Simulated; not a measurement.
# CrTe4Au: which magnetic order is lowest, part 2 of 2

Aim: find out whether CrTe4Au carries moments, and which collinear order costs least.

Plane-wave spin-polarised DFT; first run at PBE with U = 3.5 eV on Cr d; each input names its own settings.

So far, largest site moment (μB): step 2 (run 1 (ferro +)) 3.51; step 3 (order 2, typed as antiferro q=(0,1/2,0) +−) 3.51.

In doubt: couplings from runs with rigid moments are approximate, which bears on exchange couplings and what follows from them.

**4. Run 3 (antiferro q=(1/2,1/2,0) +−)**

Level of this step: PBE with U = 3.5 eV on Cr d; plane-wave spin-polarised DFT, collinear, default PAW files, self-consistent single point.

The density is converged from the given moments; the state reached depends on that start.

To compare like with like, the orbital state of the lowest run so far is carried over.

The cell is doubled to 12 atoms to hold this order.

This run holds the same structure in another cell (a 5.608 → 11.216 Å, b 8.083 → 6.913 Å, α 90.0 → 90.9°, γ 90.0 → 35.8°).

Input file input.yaml:

```yaml
crystal:
  lattice:
    - [11.2157983468, 0.0, 0.0]
    - [5.6078991734, 4.04164281, 0.0]
    - [-0.1448778543, 0.0, 7.5716833563]
  atoms:
    - { symbol: Cr, position: [0.75, 0.5, 0.5], spin: 3.0 }
    - { symbol: Cr, position: [0.25, 0.5, 0.5], spin: -3.0 }
    - { symbol: Te, position: [0.142572345, 0.5, 0.16999537] }
    - { symbol: Te, position: [0.642572345, 0.5, 0.16999537] }
    - { symbol: Te, position: [0.351342635, 0.0, 0.61605974] }
    - { symbol: Te, position: [0.851342635, 0.0, 0.61605974] }
    - { symbol: Te, position: [0.857427655, 0.5, 0.83000463] }
    - { symbol: Te, position: [0.357427655, 0.5, 0.83000463] }
    - { symbol: Te, position: [0.148657365, 0.0, 0.38394026] }
    - { symbol: Te, position: [0.648657365, 0.0, 0.38394026] }
    - { symbol: Au, position: [0.0, 0.0, 0.0] }
    - { symbol: Au, position: [0.5, 0.0, 0.0] }
magnetization:
  spin_polarized: true
kpoints:
  mp_grid: { grid: [4, 8, 4] }
hamiltonian:
  xc: pbe
  hubbard:
    occupation_matrices:
      a0_more:
        matrix:
          - [0.8093, 0.1401, 0.0, -0.0259, 0.0]
          - [0.1401, 0.8705, 0.0, 0.0281, 0.0]
          - [0.0, 0.0, 0.9407, 0.0, -0.0924]
          - [-0.0259, 0.0281, 0.0, 0.9823, 0.0]
          - [0.0, 0.0, -0.0924, 0.0, 0.7602]
      a0_less:
        matrix:
          - [0.1374, -0.081, 0.0, 0.0175, 0.0]
          - [-0.081, 0.1059, 0.0, -0.0104, 0.0]
          - [0.0, 0.0, 0.053, 0.0, 0.0534]
          - [0.0175, -0.0104, 0.0, 0.0345, 0.0]
          - [0.0, 0.0, 0.0534, 0.0, 0.1666]
    sites:
      - { site: 0, l: d, u_eff: 3.5, starting_ns: [{ spin: up, occupation_matrix: a0_more }, { spin: down, occupation_matrix: a0_less }] }
      - { site: 1, l: d, u_eff: 3.5, starting_ns: [{ spin: up, occupation_matrix: a0_less }, { spin: down, occupation_matrix: a0_more }] }
scf:
  occupations: { method: fermi_dirac, width: 0.05 }
  lower_state_search: "off"
checkpoint:
  write: ground.run
  compress: false
  write_wavefunctions: false
  write_every: 100000
```

Started as:

```bash
> dft run input.yaml --threads 4 --pin off --max-ram 8192MiB --backend cpu --events-out ev --progress --plain --runs-dir out
```

Numbers of over 12 decimals in the logs are rounded to 6 here.

The log of the run:

```text
[...]
Crystal: 12 atoms, lattice volume = 343.226 Å³
Basis set: ecut = 420 eV, 6745 PW (Γ)
Bands: 120, of which v1, the nominal top of the filled ones, is band 97 counted from 1 (96 counted from 0)
Symmetry: 4 space group operations
[...]
k-points: 46 of 128
[...]
Starting moments: Σ|m| = 6 μB on 2 of 12 sites
[...]
Free energy (F): -88891.755982 eV
[...]
Internal energy: -88891.740912 eV  (E = F + TS)
E sigma→0 (E₀):  -88891.748447 eV
Entropy (-TS):   -0.015070 eV (-1.256 meV/atom)
Fermi energy:    10.028304 eV
[...]
--- Specified on-site occupations, and those of the state reported ---
  electrons in the specified blocks: 9.7208 specified, 9.7220 found
[...]
Occupation matrices written to <dir>
[key lines of the parts left out:]
SCF converged after 22 iterations
Magnetization: 0.0000 μB (97.0000 up, 97.0000 down)
```

The job ended after 2.4 min (4 threads of Arm Neoverse V1, shared host; peak memory 3.3 GiB; 9.4 min of CPU time).

Site moment by atom:

| atom | site moment (μB) |
| --- | --- |
| Cr1 | 3.49 |
| Cr2 | -3.49 |
| Te3 | 0.08 |
| Te4 | -0.08 |
| Te5 | 0.00 |
| Te6 | 0.00 |
| Te7 | -0.08 |
| Te8 | 0.08 |
| Te9 | 0.00 |
| Te10 | 0.00 |
| Au11 | 0.00 |
| Au12 | 0.00 |

The run ends antiferromagnetic, with moments up to 3.49 μB, 4.27 meV an atom above the first run in free energy.

**5. Start 4: antiferro q=(1/2,0,0) +−**

To compare like with like, the orbital state of the lowest run so far is carried over.

The cell is doubled to 12 atoms to hold this order.

This run holds the same structure in another cell (b 6.913 → 4.042 Å, α 90.9 → 90.0°, γ 35.8 → 90.0°).

input.yaml, the sections that differ from step 4:

```yaml
crystal:
  lattice:
    - [11.2157983468, 0.0, 0.0]
    - [0.0, 4.04164281, 0.0]
    - [-0.1448778543, 0.0, 7.5716833563]
  atoms:
    - { symbol: Cr, position: [0.0, 0.5, 0.5], spin: 3.0 }
    - { symbol: Cr, position: [0.5, 0.5, 0.5], spin: -3.0 }
    - { symbol: Te, position: [0.392572345, 0.5, 0.16999537] }
    - { symbol: Te, position: [0.892572345, 0.5, 0.16999537] }
    - { symbol: Te, position: [0.351342635, 0.0, 0.61605974] }
    - { symbol: Te, position: [0.851342635, 0.0, 0.61605974] }
    - { symbol: Te, position: [0.107427655, 0.5, 0.83000463] }
    - { symbol: Te, position: [0.607427655, 0.5, 0.83000463] }
    - { symbol: Te, position: [0.148657365, 0.0, 0.38394026] }
    - { symbol: Te, position: [0.648657365, 0.0, 0.38394026] }
    - { symbol: Au, position: [0.0, 0.0, 0.0] }
    - { symbol: Au, position: [0.5, 0.0, 0.0] }
kpoints:
  mp_grid: { grid: [3, 8, 4] }
# magnetization, hamiltonian, scf, checkpoint: as in step 4
```

The log of the run:

```text
[...]
Crystal: 12 atoms, lattice volume = 343.226 Å³
Basis set: ecut = 420 eV, 6747 PW (Γ)
Bands: 120, of which v1, the nominal top of the filled ones, is band 97 counted from 1 (96 counted from 0)
Symmetry: 4 space group operations
[...]
k-points: 35 of 96
[...]
Starting moments: Σ|m| = 6 μB on 2 of 12 sites
[...]
Free energy (F): -88891.920868 eV
[...]
Internal energy: -88891.901571 eV  (E = F + TS)
E sigma→0 (E₀):  -88891.911219 eV
Entropy (-TS):   -0.019297 eV (-1.608 meV/atom)
Fermi energy:    10.063259 eV
[...]
--- Specified on-site occupations, and those of the state reported ---
  electrons in the specified blocks: 9.7208 specified, 9.7290 found
[...]
Occupation matrices written to <dir>
[key lines of the parts left out:]
SCF converged after 17 iterations
Magnetization: -0.0000 μB (97.0000 up, 97.0000 down)
```

It took 85 s on 4 threads; peak memory 2.9 GiB.

The run ends antiferromagnetic, with moments up to 3.55 μB, 9.47 meV an atom below the first run in free energy.

**6. Run 5 (antiferro q=(0,1/2,0) +−)**

The same order again, its shells started from the orbital state of the lowest run.

Input file input.yaml:

```yaml
crystal:
  lattice:
    - [5.6078991734, 0.0, 0.0]
    - [0.0, 8.08328562, 0.0]
    - [-0.1448778543, 0.0, 7.5716833563]
  atoms:
    - { symbol: Cr, position: [0.0, 0.25, 0.5], spin: 3.0 }
    - { symbol: Cr, position: [0.0, 0.75, 0.5], spin: -3.0 }
    - { symbol: Te, position: [0.78514469, 0.25, 0.16999537] }
    - { symbol: Te, position: [0.78514469, 0.75, 0.16999537] }
    - { symbol: Te, position: [0.70268527, 0.0, 0.61605974] }
    - { symbol: Te, position: [0.70268527, 0.5, 0.61605974] }
    - { symbol: Te, position: [0.21485531, 0.25, 0.83000463] }
    - { symbol: Te, position: [0.21485531, 0.75, 0.83000463] }
    - { symbol: Te, position: [0.29731473, 0.0, 0.38394026] }
    - { symbol: Te, position: [0.29731473, 0.5, 0.38394026] }
    - { symbol: Au, position: [0.0, 0.0, 0.0] }
    - { symbol: Au, position: [0.0, 0.5, 0.0] }
magnetization:
  spin_polarized: true
kpoints:
  mp_grid: { grid: [6, 4, 4] }
hamiltonian:
  xc: pbe
  hubbard:
    occupation_matrices:
      a0_more:
        matrix:
          - [0.8241, 0.1337, 0.0, -0.0209, 0.0]
          - [0.1337, 0.8726, 0.0, 0.0237, 0.0]
          - [0.0, 0.0, 0.9418, 0.0, -0.0893]
          - [-0.0209, 0.0237, 0.0, 0.9808, 0.0]
          - [0.0, 0.0, -0.0893, 0.0, 0.7636]
      a0_less:
        matrix:
          - [0.1289, -0.0751, 0.0, 0.0193, 0.0]
          - [-0.0751, 0.0973, 0.0, -0.0079, 0.0]
          - [0.0, 0.0, 0.0538, 0.0, 0.054]
          - [0.0193, -0.0079, 0.0, 0.0384, 0.0]
          - [0.0, 0.0, 0.054, 0.0, 0.1633]
    sites:
      - { site: 0, l: d, u_eff: 3.5, starting_ns: [{ spin: up, occupation_matrix: a0_more }, { spin: down, occupation_matrix: a0_less }] }
      - { site: 1, l: d, u_eff: 3.5, starting_ns: [{ spin: up, occupation_matrix: a0_less }, { spin: down, occupation_matrix: a0_more }] }
scf:
  occupations: { method: fermi_dirac, width: 0.05 }
  lower_state_search: "off"
checkpoint:
  write: ground.run
  compress: false
  write_wavefunctions: false
  write_every: 100000
```

The log of the run:

```text
[...]
Crystal: 12 atoms, lattice volume = 343.226 Å³
Basis set: ecut = 420 eV, 6751 PW (Γ)
Bands: 120, of which v1, the nominal top of the filled ones, is band 97 counted from 1 (96 counted from 0)
Symmetry: 4 space group operations
[...]
k-points: 42 of 96
[...]
Starting moments: Σ|m| = 6 μB on 2 of 12 sites
[...]
Free energy (F): -88891.818375 eV
[...]
Internal energy: -88891.802453 eV  (E = F + TS)
E sigma→0 (E₀):  -88891.810414 eV
Entropy (-TS):   -0.015922 eV (-1.327 meV/atom)
Fermi energy:    10.070297 eV
[...]
--- Specified on-site occupations, and those of the state reported ---
  electrons in the specified blocks: 9.7292 specified, 9.7208 found
[...]
Occupation matrices written to <dir>
[key lines of the parts left out:]
SCF converged after 17 iterations
Magnetization: 0.0000 μB (97.0000 up, 97.0000 down)
```

Wall time 56 s (4 threads); peak memory 3.1 GiB; 3.6 min of CPU time.

The run ends antiferromagnetic, with moments up to 3.51 μB, 0.934 meV an atom below the first run in free energy.

It ends on the same state as the earlier run of this order.

**7. Start 6: ferro +**

The same order again, its shells started from the orbital state of the lowest run.

Input file input.yaml:

```yaml
crystal:
  lattice:
    - [5.6078991734, 0.0, 0.0]
    - [0.0, 4.04164281, 0.0]
    - [-0.1448778543, 0.0, 7.5716833563]
  atoms:
    - { symbol: Cr, position: [0.0, 0.5, 0.5], spin: 3.0 }
    - { symbol: Te, position: [0.78514469, 0.5, 0.16999537] }
    - { symbol: Te, position: [0.70268527, 0.0, 0.61605974] }
    - { symbol: Te, position: [0.21485531, 0.5, 0.83000463] }
    - { symbol: Te, position: [0.29731473, 0.0, 0.38394026] }
    - { symbol: Au, position: [0.0, 0.0, 0.0] }
magnetization:
  spin_polarized: true
kpoints:
  mp_grid: { grid: [6, 8, 4] }
hamiltonian:
  xc: pbe
  hubbard:
    occupation_matrices:
      a0_more:
        matrix:
          - [0.8241, 0.1337, 0.0, -0.0209, 0.0]
          - [0.1337, 0.8726, 0.0, 0.0237, 0.0]
          - [0.0, 0.0, 0.9418, 0.0, -0.0893]
          - [-0.0209, 0.0237, 0.0, 0.9808, 0.0]
          - [0.0, 0.0, -0.0893, 0.0, 0.7636]
      a0_less:
        matrix:
          - [0.1289, -0.0751, 0.0, 0.0193, 0.0]
          - [-0.0751, 0.0973, 0.0, -0.0079, 0.0]
          - [0.0, 0.0, 0.0538, 0.0, 0.054]
          - [0.0193, -0.0079, 0.0, 0.0384, 0.0]
          - [0.0, 0.0, 0.054, 0.0, 0.1633]
    sites:
      - { site: 0, l: d, u_eff: 3.5, starting_ns: [{ spin: up, occupation_matrix: a0_more }, { spin: down, occupation_matrix: a0_less }] }
scf:
  occupations: { method: fermi_dirac, width: 0.05 }
  lower_state_search: "off"
checkpoint:
  write: ground.run
  compress: false
  write_wavefunctions: false
  write_every: 100000
```

The log of the run:

```text
[...]
Crystal: 6 atoms, lattice volume = 171.613 Å³
Basis set: ecut = 420 eV, 3389 PW (Γ)
Bands: 60, of which v1, the nominal top of the filled ones, is band 49 counted from 1 (48 counted from 0)
Symmetry: 4 space group operations
[...]
k-points: 70 of 192
[...]
Starting moments: Σ|m| = 3 μB on 1 of 6 sites
[...]
Free energy (F): -44445.903585 eV
[...]
Internal energy: -44445.893897 eV  (E = F + TS)
E sigma→0 (E₀):  -44445.898741 eV
Entropy (-TS):   -0.009688 eV (-1.615 meV/atom)
Fermi energy:    10.009534 eV
[...]
--- Specified on-site occupations, and those of the state reported ---
  electrons in the specified blocks: 4.8646 specified, 4.8655 found
[...]
Occupation matrices written to <dir>
[key lines of the parts left out:]
SCF converged after 18 iterations
Magnetization: 3.0790 μB (50.0395 up, 46.9605 down)
```

It took 46 s on 4 threads; peak memory 1.4 GiB.

The run ends ferromagnetic, with moments up to 3.51 μB.

It ends on the same state as the earlier run of this order.

**8. Order 7, typed as antiferro q=(1/2,1/2,0) +−**

The same order again, its shells started from the orbital state of the lowest run.

Input file input.yaml:

```yaml
crystal:
  lattice:
    - [11.2157983468, 0.0, 0.0]
    - [5.6078991734, 4.04164281, 0.0]
    - [-0.1448778543, 0.0, 7.5716833563]
  atoms:
    - { symbol: Cr, position: [0.75, 0.5, 0.5], spin: 3.0 }
    - { symbol: Cr, position: [0.25, 0.5, 0.5], spin: -3.0 }
    - { symbol: Te, position: [0.142572345, 0.5, 0.16999537] }
    - { symbol: Te, position: [0.642572345, 0.5, 0.16999537] }
    - { symbol: Te, position: [0.351342635, 0.0, 0.61605974] }
    - { symbol: Te, position: [0.851342635, 0.0, 0.61605974] }
    - { symbol: Te, position: [0.857427655, 0.5, 0.83000463] }
    - { symbol: Te, position: [0.357427655, 0.5, 0.83000463] }
    - { symbol: Te, position: [0.148657365, 0.0, 0.38394026] }
    - { symbol: Te, position: [0.648657365, 0.0, 0.38394026] }
    - { symbol: Au, position: [0.0, 0.0, 0.0] }
    - { symbol: Au, position: [0.5, 0.0, 0.0] }
magnetization:
  spin_polarized: true
kpoints:
  mp_grid: { grid: [4, 8, 4] }
hamiltonian:
  xc: pbe
  hubbard:
    occupation_matrices:
      a0_more:
        matrix:
          - [0.8241, 0.1337, 0.0, -0.0209, 0.0]
          - [0.1337, 0.8726, 0.0, 0.0237, 0.0]
          - [0.0, 0.0, 0.9418, 0.0, -0.0893]
          - [-0.0209, 0.0237, 0.0, 0.9808, 0.0]
          - [0.0, 0.0, -0.0893, 0.0, 0.7636]
      a0_less:
        matrix:
          - [0.1289, -0.0751, 0.0, 0.0193, 0.0]
          - [-0.0751, 0.0973, 0.0, -0.0079, 0.0]
          - [0.0, 0.0, 0.0538, 0.0, 0.054]
          - [0.0193, -0.0079, 0.0, 0.0384, 0.0]
          - [0.0, 0.0, 0.054, 0.0, 0.1633]
    sites:
      - { site: 0, l: d, u_eff: 3.5, starting_ns: [{ spin: up, occupation_matrix: a0_more }, { spin: down, occupation_matrix: a0_less }] }
      - { site: 1, l: d, u_eff: 3.5, starting_ns: [{ spin: up, occupation_matrix: a0_less }, { spin: down, occupation_matrix: a0_more }] }
scf:
  occupations: { method: fermi_dirac, width: 0.05 }
  lower_state_search: "off"
checkpoint:
  write: ground.run
  compress: false
  write_wavefunctions: false
  write_every: 100000
```

The log of the run:

```text
[...]
Crystal: 12 atoms, lattice volume = 343.226 Å³
Basis set: ecut = 420 eV, 6745 PW (Γ)
Bands: 120, of which v1, the nominal top of the filled ones, is band 97 counted from 1 (96 counted from 0)
Symmetry: 4 space group operations
[...]
k-points: 46 of 128
[...]
Starting moments: Σ|m| = 6 μB on 2 of 12 sites
[...]
Free energy (F): -88891.755982 eV
[...]
Internal energy: -88891.740912 eV  (E = F + TS)
E sigma→0 (E₀):  -88891.748447 eV
Entropy (-TS):   -0.015069 eV (-1.256 meV/atom)
Fermi energy:    10.028285 eV
[...]
--- Specified on-site occupations, and those of the state reported ---
  electrons in the specified blocks: 9.7292 specified, 9.7220 found
[...]
Occupation matrices written to <dir>
[key lines of the parts left out:]
SCF converged after 17 iterations
Magnetization: 0.0000 μB (97.0000 up, 97.0000 down)
```

Run time: 2 min. Hardware: 4 threads; peak memory 3.3 GiB.

The run ends antiferromagnetic, with moments up to 3.49 μB, 4.27 meV an atom above the first run in free energy.

It ends on the same state as the earlier run of this order.

**9. The states side by side**

Lowest of the starts tried; no proof of the ground state. Ranking, by row:

| typed order | final state | order kept | energy over the lowest (meV an atom) | energy (meV a magnetic atom) | largest moment (μB) | net moment (μB a cell) | atoms |
| --- | --- | --- | --- | --- | --- | --- | --- |
| antiferro q=(1/2,0,0) +- | antiferromagnetic | yes | 0 | 0 | 3.554 | 0 | 12 |
| antiferro q=(0,1/2,0) +- | antiferromagnetic | yes | 8.541 | 51.25 | 3.512 | 0 | 12 |
| ferro + | ferromagnetic | yes | 9.475 | 56.85 | 3.506 | 3.079 | 6 |
| antiferro q=(1/2,1/2,0) +- | antiferromagnetic | yes | 13.74 | 82.44 | 3.495 | 0 | 12 |

**10. Check by the couplings**

Couplings from a run on the lowest state (rigid moments), the nearest shells, then any above a tenth of the largest J:

| pair | distance (Å) | mean J (meV) | range within the shell (meV) |
| --- | --- | --- | --- |
| Cr–Cr | 4.04 | 5.90 | 0 |
| Cr–Cr | 5.61 | -1.77 | 0 |
| Cr–Cr | 6.91 | -4.88 | 0 |
| Cr–Cr | 7.57 | -0.161 | 0 |
| Cr–Cr | 8.08 | 0.492 | 0 |
| Cr–Cr | 8.58 | -0.392 | 0 |
| Cr–Cr | 9.34 | -1.29 | 0 |
| Cr–Cr | 9.51 | -0.173 | 0 |

With E = −Σ J e·e over ordered pairs, summed pair by pair out to 11.22 Å, the orders cost (meV a magnetic atom):

| typed order | self-consistent | from the couplings |
| --- | --- | --- |
| antiferro q=(1/2,0,0) +- | 0.0 | 0.0 |
| antiferro q=(0,1/2,0) +- | 51.2 | 31.8 |
| ferro + | 56.8 | 49.5 |
| antiferro q=(1/2,1/2,0) +- | 82.4 | 58.6 |

**11. What came out**

```json
{"lowest state found": "antiferromagnetic (typed antiferro q=(1/2,0,0) +−)", "largest site moment in that state": "3.55 μB", "net moment a cell in that state": "0 μB", "next state": "antiferromagnetic, 51.2 meV a magnetic atom higher"}
```

**Reading.** Of the runs that finished, the antiferromagnetic state from the start «antiferro q=(1/2,0,0) +−» lies lowest, with moments up to 3.55 μB, 51 meV a magnetic atom below the next, another antiferromagnetic state. The moments on Cr change by no more than 2 % between the orders, so they keep their size. The couplings rank the orders as the self-consistent runs do; the largest miss is 23.8 meV, on an order at 82.4 meV.

To bear in mind: The k meshes of the cells are not all equivalent, which blurs small differences. Only free energies at a smearing of 0.05 eV are compared; with states at the Fermi level the differences shift at zero width. Only 4 distinct end states were reached, which is no proof of the ground state: further patterns and wavevectors are not in the ranking. The cell is a computed entry of a database, at its computed volume; whether it is the phase that this substance takes at low temperature was not checked, so the results belong to this structure alone. The program's own search for lower states was off in the run that this rests on. This state has no gap, for one spin at least. Whether the real crystal is a metal was not checked: correlation or a distortion that this level or cell lacks can open a gap in such compounds, and a U can create order in a metal.

[Logs and program files are shortened in this print: banners, set-up blocks, solver, clock and traceback lines can be left out without a mark of their own.]

[Logs are printed without paths, hosts, clocks, repeated set-up lines and the standing remarks that a program may print on its own settings, such as how far it seeks lower states.]

[Hosts, paths, dates, database ids (printed as entryN), source tags and the programs' standing remarks are cut or masked in the printed files.]

[Where a cell is said to come from a database of computed structures, the database is the Materials Project.]
